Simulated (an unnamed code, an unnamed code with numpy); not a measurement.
# Band extrema and thermoelectric coefficients of TePb, part 2 of 3

How do electrons and holes move in TePb? Find the band edges, their curvature and the transport coefficients against doping.

unnamed code; DFT LDA, scalar-relativistic, plane waves, norm-conserving pseudopotentials.

So far, gap on the ground-state mesh (eV): step 2 (a first look on a coarse mesh) 0.659; step 3 (relaxation, k-mesh 8×8×8) 0.579; step 4 (relaxing the structure, k-mesh 10×10×10) 0.579; step 5 (tight relaxation) 0.578. The relaxed cell has a = 6.378 Å (conventional setting).

## 6. Band mesh and path

A mesh of 14×14×14 points at fixed density shows where the extrema lie and feeds the interpolation.

Contents of input.yaml:

```yaml
crystal:
  lattice:
    - [0.0, 3.18916567, 3.18916567]
    - [3.18916567, 0.0, 3.18916567]
    - [3.18916567, 3.18916567, 0.0]
  atoms:
    - { symbol: Te, position: [0.5, 0.5, 0.5] }
    - { symbol: Pb, position: [0.0, 0.0, 0.0] }
kpoints:
  mp_grid: { grid: [10, 10, 10] }
  band_path:
    path:
      - [[0.0, 0.0, 0.0], [0.5, 0.0, 0.5], [0.625, 0.25, 0.625]]
      - [[0.375, 0.375, 0.75], [0.0, 0.0, 0.0], [0.5, 0.5, 0.5], [0.5, 0.25, 0.75], [0.5, 0.0, 0.5]]
    npoints: 8
hamiltonian:
  xc: lda
  pseudopotentials: { kind: nc }
scf:
  occupations: { method: gaussian, width: 0.01 }
  n_extra_bands: 8
output:
  eigenvalues: true
  boltztrap: { nscf_kmesh: [14, 14, 14] }
checkpoint:
  read: start.run
  write: ck
  compress: false
  write_wavefunctions: false
  write_every: 100000
```

Launch:

```console
$ dft run input.yaml --threads 4 --pin off --max-ram 9216MiB --backend cpu --events-out ev --progress --plain --runs-dir out
```

The log of the run:

```text
[...]
Crystal: 2 atoms, lattice volume = 64.873 Å³
Basis set: ecut = 1120 eV, 5577 PW (Γ)
Bands: 23, of which v1, the nominal top of the filled ones, is band 15 counted from 1 (14 counted from 0)
Symmetry: 48 space group operations
[...]
k-points: 47 of 1000
[...]
SCF iter   2: F=-4757.857596 eV  HF=-4757.857596 eV  |F-HF|=2.18e-11  |Δ(HF+E_count)|=   7.47e-7  Δρ=3.25e-7  dr2=2.78e-11  ethr=1.00e-12  ⟨swp⟩=7.4  Hψ=4953  notcnv=0
SCF 1 converged in 2 iterations: F = -4757.857596 eV  dr2 = 2.78e-11
NSCF: frozen V_eff on 50 k-points
[...]
SCF converged after 2 iterations
Free energy (F): -4757.857596 eV
[...]
Internal energy: -4757.857596 eV  (E = F + TS)
E sigma→0 (E₀):  -4757.857596 eV
Fermi energy:    9.619950 eV
[...]
--- Band table (eV; the first three rows and the last of 47) ---
  k-point 0: bands = [... 11 lower, 3.6878, 7.8658, 7.8658, 7.8658, 13.3815, 13.3815, 13.3815, 15.1115, ... 4 higher]
  k-point 1: bands = [... 11 lower, 3.3708, 7.8928, 7.8928, 8.0496, 12.8199, 12.9601, 12.9601, 14.9357, ... 4 higher]
  k-point 2: bands = [... 11 lower, 2.6074, 7.9769, 7.9769, 8.4291, 11.8380, 12.1267, 12.1267, 14.9934, ... 4 higher]
  k-point 46: bands = [... 11 lower, 1.1776, 5.0284, 5.5585, 8.4864, 11.4318, 13.9647, 15.0880, 15.7025, ... 4 higher]
```

The job ended after 23 s (4 threads of Intel Xeon at 2.50GHz (Skylake/Cascade Lake), shared host; peak memory 0.6 GiB).

The electronic bands at the labelled points (eV, zero at the Fermi level of the run; v1 is the highest filled band, c1 the lowest empty one):

```csv
point,v3,v2,v1,c1,c2,c3,c4
Γ,-1.75,-1.75,-1.75,3.76,3.76,3.76,5.49
halfway,-2.62,-2.62,-1.83,2.30,3.64,4.22,4.22
X,-5.09,-3.30,-3.30,2.85,5.25,5.25,6.55
halfway,-4.99,-3.16,-3.07,3.19,4.67,4.80,6.32
U,-4.69,-2.77,-2.53,3.28,3.50,4.78,5.74
jump to K,-4.69,-2.77,-2.53,3.28,3.50,4.78,5.74
halfway,-2.94,-1.12,-0.44,0.92,1.23,3.93,5.79
Γ,-1.75,-1.75,-1.75,3.76,3.76,3.76,5.49
halfway,-1.58,-1.58,-1.00,1.75,2.08,2.08,5.60
L,-1.25,-1.25,-0.29,0.29,0.84,0.84,8.08
halfway,-3.27,-3.05,-0.79,0.91,3.27,3.77,6.53
W,-4.34,-4.34,-0.68,1.27,4.93,4.93,6.61
halfway,-4.89,-3.65,-2.29,3.39,3.51,5.56,6.10
X,-5.09,-3.30,-3.30,2.85,5.25,5.25,6.55
```

The electronic bands as a text plot (rows in eV, shown from -5.1 to 4.1 only):

```
    3.9 |+++++           +      ++++++++              ++      +
    3.5 |     ++++      +++          +  +                    +
    3.1 | +     +++   ++  +          +   ++          ++       ++
    2.7 |          +++     +       ++      +                    +
    2.4 |     ++           +       ++      +         +
    2.0 |  ++               ++              +       +       +
    1.6 |                   ++   ++         +++     +      +
    1.2 |    +                +++            +++  ++   ++++
    0.8 |                       +              ++++++++
    0.5 |                                       ++++
    0.1 |
   -0.3 |                       *               **
   -0.7 |  ***                ** **          ***  **********
   -1.1 |                       *****      **    *
   -1.5 | *                 ****   ***   ** ***** **        *
   -1.8 |**   **           ***       *******        *
   -2.2 |  ***             *       **               *        *
   -2.6 |     **         **      **                  *        *
   -3.0 |       ***    ***      *                     *        *
   -3.4 |          ****       **                      *       ***
   -3.8 |                   **                         *     *
   -4.1 |         *                                     ** **
   -4.5 |                 **                              ***
   -4.9 |          *******                                   ****
         Γ           X  U|K            Γ         L        W     X
```

The path shows a direct gap of 0.58 eV (valence top at L, conduction bottom at L).

## 7. Locating the extrema

An extremum need not lie on a mesh point. Small steps around each candidate give slope and curvature, and a Newton step moves towards the true extremum.

input.yaml, the sections that differ from step 6:

```yaml
kpoints:
  mp_grid: { grid: [10, 10, 10] }
output:
  eigenvalues: true
  eigenstates:
    kpoints:
      - [0.0, 0.142857143, -0.214285714]
      - [0.0, 0.173786622, -0.183356236]
      - [0.030929479, 0.142857143, -0.183356236]
      - [0.030929479, 0.173786622, -0.214285714]
      - [0.021870444, 0.164727587, -0.170544826]
      - [-0.021870444, 0.164727587, -0.214285714]
      - [0.021870444, 0.186598031, -0.19241527]
      - [-0.021870444, 0.142857143, -0.19241527]
      - [0.043740888, 0.164727587, -0.19241527]
      - [0.0, 0.120986699, -0.19241527]
      - [0.0, 0.111927664, -0.245215193]
      - [-0.030929479, 0.142857143, -0.245215193]
      - [-0.030929479, 0.111927664, -0.214285714]
      - [-0.021870444, 0.120986699, -0.258026603]
      - [0.021870444, 0.120986699, -0.214285714]
      - [-0.021870444, 0.099116255, -0.236156158]
      - [0.021870444, 0.142857143, -0.236156158]
      - [-0.043740888, 0.120986699, -0.236156158]
      - [0.0, 0.164727587, -0.236156158]
# crystal, hamiltonian, scf, checkpoint: as in step 6
```

The log of the run:

```text
[...]
Crystal: 2 atoms, lattice volume = 64.873 Å³
Basis set: ecut = 1120 eV, 5577 PW (Γ)
Bands: 23, of which v1, the nominal top of the filled ones, is band 15 counted from 1 (14 counted from 0)
Symmetry: 48 space group operations
[...]
k-points: 47 of 1000
[...]
SCF iter   2: F=-4757.857596 eV  HF=-4757.857596 eV  |F-HF|=2.18e-11  |Δ(HF+E_count)|=   7.47e-7  Δρ=3.25e-7  dr2=2.78e-11  ethr=1.00e-12  ⟨swp⟩=7.4  Hψ=4953  notcnv=0
SCF 1 converged in 2 iterations: F = -4757.857596 eV  dr2 = 2.78e-11
[...]
SCF converged after 2 iterations
Free energy (F): -4757.857596 eV
[...]
Internal energy: -4757.857596 eV  (E = F + TS)
E sigma→0 (E₀):  -4757.857596 eV
Fermi energy:    9.619950 eV
[...]
--- Band table (eV; the first three rows and the last of 47) ---
  k-point 0: bands = [... 11 lower, 3.6878, 7.8658, 7.8658, 7.8658, 13.3815, 13.3815, 13.3815, 15.1115, ... 4 higher]
  k-point 1: bands = [... 11 lower, 3.3708, 7.8928, 7.8928, 8.0496, 12.8199, 12.9601, 12.9601, 14.9357, ... 4 higher]
  k-point 2: bands = [... 11 lower, 2.6074, 7.9769, 7.9769, 8.4291, 11.8380, 12.1267, 12.1267, 14.9934, ... 4 higher]
  k-point 46: bands = [... 11 lower, 1.1776, 5.0284, 5.5585, 8.4864, 11.4318, 13.9647, 15.0880, 15.7025, ... 4 higher]
```

Run time: 10 s. Hardware: 4 threads; peak memory 0.55 GiB; 30 s of CPU time.

## 8. Locating the extrema

input.yaml, the sections that differ from step 7:

```yaml
output:
  eigenvalues: true
  eigenstates:
    kpoints:
      - [0.0, 0.171091096, -0.195336669]
      - [0.0, 0.181400922, -0.185026842]
      - [0.010309826, 0.171091096, -0.185026842]
      - [0.010309826, 0.181400922, -0.195336669]
      - [0.007290148, 0.178381244, -0.180756373]
      - [-0.007290148, 0.178381244, -0.195336669]
      - [0.007290148, 0.185671392, -0.188046521]
      - [-0.007290148, 0.171091096, -0.188046521]
      - [0.014580296, 0.178381244, -0.188046521]
      - [0.0, 0.163800948, -0.188046521]
      - [0.0, 0.16078127, -0.205646495]
      - [-0.010309826, 0.171091096, -0.205646495]
      - [-0.010309826, 0.16078127, -0.195336669]
      - [-0.007290148, 0.163800948, -0.209916965]
      - [0.007290148, 0.163800948, -0.195336669]
      - [-0.007290148, 0.1565108, -0.202626817]
      - [0.007290148, 0.171091096, -0.202626817]
      - [-0.014580296, 0.163800948, -0.202626817]
      - [0.0, 0.178381244, -0.202626817]
# crystal, kpoints, hamiltonian, scf, checkpoint: as in step 7
```

The log of the run:

```text
[...]
Crystal: 2 atoms, lattice volume = 64.873 Å³
Basis set: ecut = 1120 eV, 5577 PW (Γ)
Bands: 23, of which v1, the nominal top of the filled ones, is band 15 counted from 1 (14 counted from 0)
Symmetry: 48 space group operations
[...]
k-points: 47 of 1000
[...]
--- Band table (eV; the first three rows and the last of 47) ---
  k-point 0: bands = [... 11 lower, 3.6878, 7.8658, 7.8658, 7.8658, 13.3815, 13.3815, 13.3815, 15.1115, ... 4 higher]
  k-point 1: bands = [... 11 lower, 3.3708, 7.8928, 7.8928, 8.0496, 12.8199, 12.9601, 12.9601, 14.9357, ... 4 higher]
  k-point 2: bands = [... 11 lower, 2.6074, 7.9769, 7.9769, 8.4291, 11.8380, 12.1267, 12.1267, 14.9934, ... 4 higher]
  k-point 46: bands = [... 11 lower, 1.1776, 5.0284, 5.5585, 8.4864, 11.4318, 13.9647, 15.0880, 15.7025, ... 4 higher]
[key lines of the parts left out:]
SCF converged after 2 iterations
Free energy (F): -4757.857596 eV
Fermi energy:    9.619950 eV
```

Run time: 9.2 s. Hardware: 4 threads; peak memory 0.55 GiB.

## 9. Curvature at the band edges

Central differences along 13 directions give the curvature at each extremum. Two step lengths are used, which the caption names.

input.yaml, the sections that differ from step 8:

```yaml
output:
  eigenvalues: true
  eigenstates:
    kpoints:
      - [0.0, 0.0, -0.5]
      - [0.0, 0.004060572, -0.495939428]
      - [0.004060572, 0.0, -0.495939428]
      - [0.004060572, 0.004060572, -0.5]
      - [0.002871258, 0.002871258, -0.494257484]
      - [-0.002871258, 0.002871258, -0.5]
      - [0.002871258, 0.005742516, -0.497128742]
      - [-0.002871258, 0.0, -0.497128742]
      [... 151 more points cut here ...]
# crystal, kpoints, hamiltonian, scf, checkpoint: as in step 8
```

The log of the run:

```text
[...]
Crystal: 2 atoms, lattice volume = 64.873 Å³
Basis set: ecut = 1120 eV, 5577 PW (Γ)
Bands: 23, of which v1, the nominal top of the filled ones, is band 15 counted from 1 (14 counted from 0)
Symmetry: 48 space group operations
[...]
k-points: 47 of 1000
[...]
SCF iter   2: F=-4757.857596 eV  HF=-4757.857596 eV  |F-HF|=2.18e-11  |Δ(HF+E_count)|=   7.47e-7  Δρ=3.25e-7  dr2=2.78e-11  ethr=1.00e-12  ⟨swp⟩=7.4  Hψ=4953  notcnv=0
SCF 1 converged in 2 iterations: F = -4757.857596 eV  dr2 = 2.78e-11
[...]
SCF converged after 2 iterations
Free energy (F): -4757.857596 eV
[...]
Internal energy: -4757.857596 eV  (E = F + TS)
E sigma→0 (E₀):  -4757.857596 eV
Fermi energy:    9.619950 eV
[...]
--- Band table (eV; the first three rows and the last of 47) ---
  k-point 0: bands = [... 11 lower, 3.6878, 7.8658, 7.8658, 7.8658, 13.3815, 13.3815, 13.3815, 15.1115, ... 4 higher]
  k-point 1: bands = [... 11 lower, 3.3708, 7.8928, 7.8928, 8.0496, 12.8199, 12.9601, 12.9601, 14.9357, ... 4 higher]
  k-point 2: bands = [... 11 lower, 2.6074, 7.9769, 7.9769, 8.4291, 11.8380, 12.1267, 12.1267, 14.9934, ... 4 higher]
  k-point 46: bands = [... 11 lower, 1.1776, 5.0284, 5.5585, 8.4864, 11.4318, 13.9647, 15.0880, 15.7025, ... 4 higher]
```

Wall time 25 s (4 threads); peak memory 0.76 GiB.

Numbers from this step:

```
gap                             : 0.5781 eV
least direct gap at the extrema : 0.5781 eV
```

Principal masses from central differences at 0.008 and 0.03 1/Å; none where several bands meet, where no mass tensor could be fitted or where the gap at the point is too small for a parabola. Band extrema:

```csv
band,point,k1,k2,k3,valleys in the zone,degeneracy,E - E_VBM (eV),direct gap there (eV),m1 (m_e),m2 (m_e),m3 (m_e),DOS mass of one valley (m_e),conductivity mass (m_e),non-parabolicity (1/eV)
conduction,L,0,0,-0.5,4,1,0.5781,0.5781,0.0935,0.0935,0.241,0.128,0.117,1.8
valence,L,0,0,-0.5,4,1,0,0.5781,0.0645,0.0645,0.34,0.112,0.0883,1.7
valence,Γ-K 0.50,0,0.183,-0.1901,12,1,-0.1491,1.358,0.07,0.161,3.13,0.328,0.144,1.2
```

Cartesian directions of the cell. Directional masses, by row:

```csv
band,point,branch from the edge,offset from the edge (eV),m along 100 (m_e),m along 010 (m_e),m along 001 (m_e),m along 110 (m_e),m along 101 (m_e),m along 011 (m_e),m along 111 (m_e)
conduction,L,1,0,0.118,0.118,0.118,0.158,0.0935,0.0935,0.1
valence,L,1,0,0.0886,0.0886,0.0886,0.14,0.0645,0.0645,0.0707
valence,Γ-K 0.50,1,0,3.17,0.0977,0.0977,0.191,0.187,0.07,0.104
```

The band alignment (eV, zero at the valence-band maximum):

```csv
,energy (eV)
conduction L,0.58
valence L,0.00
valence Γ-K 0.50,-0.15
```

The refined gap is 0.578 eV, within a few meV of the value on the ground-state mesh. Spin–orbit coupling is left out, and with these heavy atoms it can move the edges and change the masses.

## 10. Boltzmann transport at constant relaxation time

The bands are interpolated by star functions and summed on a fine mesh. With rigid bands and one relaxation time τ, the Seebeck coefficient is free of τ and the conductivities scale with it.

This step: DFT LDA, scalar-relativistic, plane waves, norm-conserving pseudopotentials (unnamed code with numpy post-processing).

Numbers from this step:

```
hole density-of-states mass at 300 K     : 0.288 m_e, all valleys
electron density-of-states mass at 300 K : 0.281 m_e, all valleys; rough where light
gap used                                 : 0.5781 eV
```

(Part 2 of 3 ends here.)

[Launcher and loader lines and one remark on files are left out of these logs.]

[Logs are printed without paths, hosts, clocks, repeated set-up lines and the standing remarks that a program may print on its own settings, such as how far it seeks lower states.]

[Hosts, paths, dates, database ids (printed as entryN), source tags and the programs' standing remarks are cut or masked in the printed files.]
